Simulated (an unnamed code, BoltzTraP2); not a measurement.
# Band extrema and thermoelectric coefficients of AcClO, part 3 of 3

Wanted: the gap, valleys, effective masses and constant-relaxation-time transport of AcClO.

unnamed code; DFT LDA, scalar-relativistic, plane waves, PAW.

So far, gap on the ground-state mesh (eV): step 2 (a first look on a coarse mesh) 4.06; step 3 (relaxing the atoms, k-mesh 6×6×4, smearing width 0.02 eV) 4.33; step 7 (k-mesh 6×6×4, smearing width 0.01 eV, other band count) 4.33. Also hole density-of-states mass at 300 K (m_e): step 8 (Boltzmann transport at constant relaxation time) 12.9.

The database entry behind the starting cell is an old determination (1949), so it need not match the best structure at ambient conditions.

## Step 9: BoltzTraP2

BoltzTraP2 reads the same dense bands, as an independent check.

This step: DFT LDA, scalar-relativistic, plane waves, PAW; rigid bands, constant relaxation time (BoltzTraP2 26.3.1).

Started as:

```
> btp2 -vv -n 4 interpolate -m 5 -e -0.15 -E 0.15 boltztrap.boltztrap
> btp2 -vv -n 4 integrate interpolation.bt2 200:401:100
```

Numbers of over 12 decimals in the logs are rounded to 6 here.

The log of the run:

```text
[... loader messages cut ...]
INFO    │ successfully loaded a VASP calculation
INFO    │ Fermi energy: 0.401651
INFO    │ Number of independent second-order linear response tensors: 2
INFO    │ Nvalence (before BANDANA) = 68.0
INFO    │ BANDANA output
INFO    │ 24 0.223415 0.254692 True
INFO    │ 25 0.223415 0.259331 True
INFO    │ 26 0.252073 0.278566 True
INFO    │ 27 0.252353 0.278566 True
INFO    │ 28 0.269293 0.296047 True
INFO    │ 29 0.271556 0.296047 True
INFO    │ 30 0.277101 0.303791 True
INFO    │ 31 0.283736 0.308928 True
INFO    │ 32 0.297347 0.321889 True
INFO    │ 33 0.304412 0.322302 True
INFO    │ 34 0.481000 0.561046 True
INFO    │ 35 0.498523 0.561498 True
INFO    │ 36 0.530597 0.571987 True
INFO    │ 37 0.541194 0.576642 True
INFO    │ 38 0.548996 0.605100 True
INFO    │ Nvalence (after BANDANA chops off low and high lying bands) = 20.0
INFO    │ there are 84 irreducible k points in the input
INFO    │ 420 irreducible k points have been requested
INFO    │ 16 unique rotations
INFO    │ 6720 total k points in the sphere
INFO    │ 543 irreducible k points have been generated
INFO    │ the interpolation took 0.0233 s
INFO    │ about to save the results to <dir>
INFO    │ saving the results took 0.032 s
INFO    │ successfully loaded a BT2 calculation
INFO    │ Fermi energy: 0.401651
INFO    │ sucessfully loaded interpolation.bt2
INFO    │ rebuilding the bands took 0.108 s
INFO    │ computing the DOS took 0.0734 s
INFO    │ smoothing the DOS took 0.000565 s
INFO    │ Temperatures: [200. 300. 400.]
INFO    │ Fermi level from DFT: 0.401651
INFO    │ Refined Fermi level: 0.401789
INFO    │ Intrinsic chemical potential for each T: [0.40178877 0.40178877 0.40178877]
INFO    │ Chemical potentials: [0.2355649  0.23588151 0.23619813 ... 0.59207552 0.59239214 0.59270875]
INFO    │ computing the FD moments took 0.349 s
INFO    │ trace output file: interpolation.trace
INFO    │ conductivity/seebeck output file: interpolation.condtens
INFO    │ Hall coefficient output file: interpolation.halltens
INFO    │ JSON output file: interpolation.btj
```

It took 3.5 s on 4 threads of Arm Neoverse V2, shared host; peak memory 1.2 GiB.

Resolved: 1.6 or more steps of the interpolation mesh to the thermal or Fermi wavevector, and some 400 points in the thermal shell; interpolated between the rows of .condtens and .halltens to the stated doping; y agrees with x. Transport, by row:

```tsv
T (K)	doping (cm^-3, + holes)	mu - E_VBM (eV)	S x (uV/K)	S z (uV/K)	sigma/tau x (1/(Ω m s))	sigma/tau z (1/(Ω m s))	kappa_e/tau x (W/(m K s))	kappa_e/tau z (W/(m K s))	R_H xyz, B along z (cm³/C)	resolved by the mesh
200	-1.00e21	4.908	-19.2	26.4	6.90e19	3.91e19	2.54e14	1.58e14	-0.0049	no
200	-3.00e20	4.6	-28.8	-66.3	1.46e19	9.08e18	8.27e13	4.51e13	-0.0229	no
200	-1.00e20	4.464	-38.6	-53.1	6.16e18	3.14e18	2.65e13	1.47e13	-0.0586	no
200	-3.00e19	4.386	-89.6	-88.8	1.81e18	1.10e18	9.63e12	4.75e12	-0.219	no
200	-1.00e19	4.346	-154.6	-156.1	7.24e17	3.97e17	2.50e12	1.65e12	-0.575	no
200	-1.00e18	4.292	-377.2	-312.6	5.89e16	4.44e16	1.62e11	1.87e11	-7.29	no
200	1.00e18	0.1106	762.1	748.3	2.08e16	5.00e15	5.67e10	1.46e10	3.85	yes
200	1.00e19	0.0709	563.8	550.2	2.08e17	4.99e16	5.69e11	1.46e11	0.384	yes
200	3.00e19	0.0518	469.3	456	6.22e17	1.49e17	1.71e12	4.35e11	0.128	yes
200	1.00e20	0.0305	366	353.9	2.07e18	4.91e17	5.69e12	1.43e12	0.0381	yes
200	3.00e20	0.0099	272.8	262.9	6.11e18	1.43e18	1.70e13	4.16e12	0.0125	yes
200	1.00e21	-0.0163	172.8	167.6	1.94e19	4.38e18	5.60e13	1.32e13	0.00362	yes
300	-1.00e21	4.907	-31.6	-0.7	6.35e19	3.75e19	3.66e14	2.89e14	-0.00542	no
300	-3.00e20	4.599	-38.4	-63	1.54e19	9.53e18	1.20e14	6.63e13	-0.0216	no
300	-1.00e20	4.461	-70.4	-75.8	5.92e18	3.14e18	3.96e13	2.18e13	-0.0607	no
300	-3.00e19	4.38	-135.2	-128.6	1.86e18	1.06e18	1.27e13	6.80e12	-0.21	no
300	-1.00e19	4.333	-207.7	-201.5	6.64e17	3.80e17	3.90e12	2.31e12	-0.611	no
300	-1.00e18	4.263	-408.1	-381.2	6.38e16	4.03e16	3.31e11	2.44e11	-6.49	no
300	1.00e18	0.1824	797	789.1	1.87e16	4.28e15	6.79e10	1.55e10	3.68	yes
300	1.00e19	0.1228	598.7	590.8	1.87e17	4.28e16	6.82e11	1.55e11	0.368	yes
300	3.00e19	0.0943	504	496.3	5.59e17	1.28e17	2.05e12	4.66e11	0.122	yes
300	1.00e20	0.0627	400.4	392.9	1.86e18	4.24e17	6.83e12	1.55e12	0.0366	yes
300	3.00e20	0.0328	306	299.2	5.52e18	1.25e18	2.05e13	4.61e12	0.0121	yes
300	1.00e21	-0.0034	203.1	197.9	1.77e19	3.96e18	6.93e13	1.51e13	0.00354	yes
400	-1.00e21	4.906	-37.7	-19.1	6.04e19	3.78e19	4.88e14	3.91e14	-0.00576	no
400	-3.00e20	4.597	-52.5	-68.8	1.57e19	9.67e18	1.56e14	8.82e13	-0.0211	no
400	-1.00e20	4.457	-95.3	-98.8	5.83e18	3.14e18	5.06e13	2.91e13	-0.0613	no
400	-3.00e19	4.37	-168	-162.7	1.85e18	1.04e18	1.55e13	8.82e12	-0.207	no
400	-1.00e19	4.317	-248.2	-240.6	6.38e17	3.64e17	5.03e12	2.97e12	-0.619	no
400	-1.00e18	4.229	-443.6	-428.2	6.35e16	3.78e16	4.72e11	3.03e11	-6.32	no
400	1.00e18	0.2571	818.5	812.1	1.72e16	3.85e15	7.78e10	1.72e10	3.54	yes
400	1.00e19	0.1777	620.1	613.9	1.72e17	3.85e16	7.82e11	1.74e11	0.354	yes
400	3.00e19	0.1397	525.4	519.3	5.16e17	1.15e17	2.35e12	5.25e11	0.118	yes
400	1.00e20	0.0977	421.7	415.6	1.72e18	3.83e17	7.84e12	1.75e12	0.0353	yes
400	3.00e20	0.0584	327	321.2	5.10e18	1.14e18	2.36e13	5.25e12	0.0117	yes
400	1.00e21	0.0118	223.2	218	1.65e19	3.64e18	7.99e13	1.76e13	0.00343	yes
```

Where its mesh resolves the carriers it lies within 2 µV/K of the own sums, in the mean over directions.

## Step 10: Summary of results

```
gap                                                      : 4.315 eV, indirect
valence-band maximum                                     : k = (0, 0.22, -0.5)
conduction-band minimum                                  : Γ
electron masses (mₑ)                                     : 0.455, 0.455, 0.756
hole masses (mₑ)                                         : 1.1, 1.75, 2.82
hole valleys                                             : 4
Seebeck coefficient at 300 K, n-type 1e19 cm⁻³ (x, y, z) : -209, -209, -198 µV/K
Seebeck coefficient at 300 K, p-type 1e19 cm⁻³ (x, y, z) : 598, 598, 590 µV/K
```

AcClO has an indirect gap of 4.31 eV at this level, from k = (0, 0.22, -0.5) to Γ, with conductivity masses of 0.53 mₑ (from the curvature) for electrons and 1.6 mₑ for holes. The conduction valley is anisotropic: its heaviest mass is 1.7 times its lightest. At 1e20 cm⁻³ and 300 K the power factor over τ is larger for holes, by a factor of 8.2; equal relaxation times are assumed, which favours heavy bands. BoltzTraP2 and the finer own interpolation differ by 0 µV/K in the median over 18 shared points, 1 at most. Between 1e17 and 1e18 cm⁻³ the Seebeck coefficient of holes falls by 198 µV/K, the (k/e) ln 10 = 198 µV/K a decade of a non-degenerate gas. At 300 K and 1e18 cm⁻³ the holes give a Lorenz number of 1.23e-8 V²/K², against 1.86e-8 for one parabolic band: bands that are flat along one direction or narrow against kT pull it down (1.49e-8 in two dimensions). Holes in wide-gap halides tend to trap themselves and hop, and such crystals are hard to dope, so the p-type rows are formal. Semilocal functionals usually give gaps that are too small, and light masses that are too light along with them. Spin–orbit coupling is left out, which can shift and split bands of the heavier elements. The cell is held at the given size, where this functional leaves a pressure of -4.0 GPa; gaps, masses and elastic constants belong to that cell.

[Launcher and loader lines and one remark on files are left out of these logs.]

[Logs are printed without paths, hosts, clocks, repeated set-up lines and the standing remarks that a program may print on its own settings, such as how far it seeks lower states.]

[Hosts, paths, dates, database ids (printed as entryN), source tags and the programs' standing remarks are cut or masked in the printed files.]
